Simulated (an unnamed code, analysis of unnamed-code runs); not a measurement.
### SnO2 (P4_2/mnm), V_O hop (2.6 Å): barriers by charge state

The cell holds 71 atoms: 24 Sn and 47 O. Cell: a = 9.536 Å, b = 9.536 Å, c = 9.636 Å, α = 90.0°, β = 90.0°, γ = 90.0°. It derives from SnO2 (space group P4_2/mnm). Nearest the centre at fractional (0.500, 0.500, 0.500): O44 at 1.31 Å, Sn61 at 1.58 Å, Sn67 at 1.60 Å, O64 at 2.61 Å, O12 at 2.62 Å, O18 at 2.62 Å, O70 at 2.62 Å, Sn25 at 3.37 Å.

| Item | Value |
| --- | --- |
| method | plane-wave PAW DFT, PBEsol; nudged elastic band between two relaxed defect structures; PAW set soft_1 (and 2 further levels or steps) |
| program | unnamed code and analysis of the unnamed code runs 0.2.0 |
| settings of one run | cutoff 420 eV, 1×1×1 k-mesh, hop length ideal 2.61452 Å, images 5, climbing True, optimiser quadratic models, initial path idpp, NEB f tol 0.04 eV/Å, PAW set soft 1 |
| cost | 2 runs, 29 min in all on 4 threads of Arm Neoverse V1, shared host (the runs of this entry) |
| notes | One k-point samples the zone, so gaps and level spacings can miss the band edges. The program’s warnings: symmetry auto disabled. Keep in mind: one k-point off the zone centre stands for the whole zone; spin–orbit coupling, which can matter with heavy atoms, is left out. |
| barrier at charge plus 2 | 1.21 eV |
| barrier at charge 0 | 2.10 eV |

The barrier is lowest at charge +2 (1.21 eV) and highest at 0 (2.10 eV). No image-charge correction is applied.

[Hosts, paths, dates, database ids (printed as entryN), source tags and the programs' standing remarks are cut or masked in the printed files.]
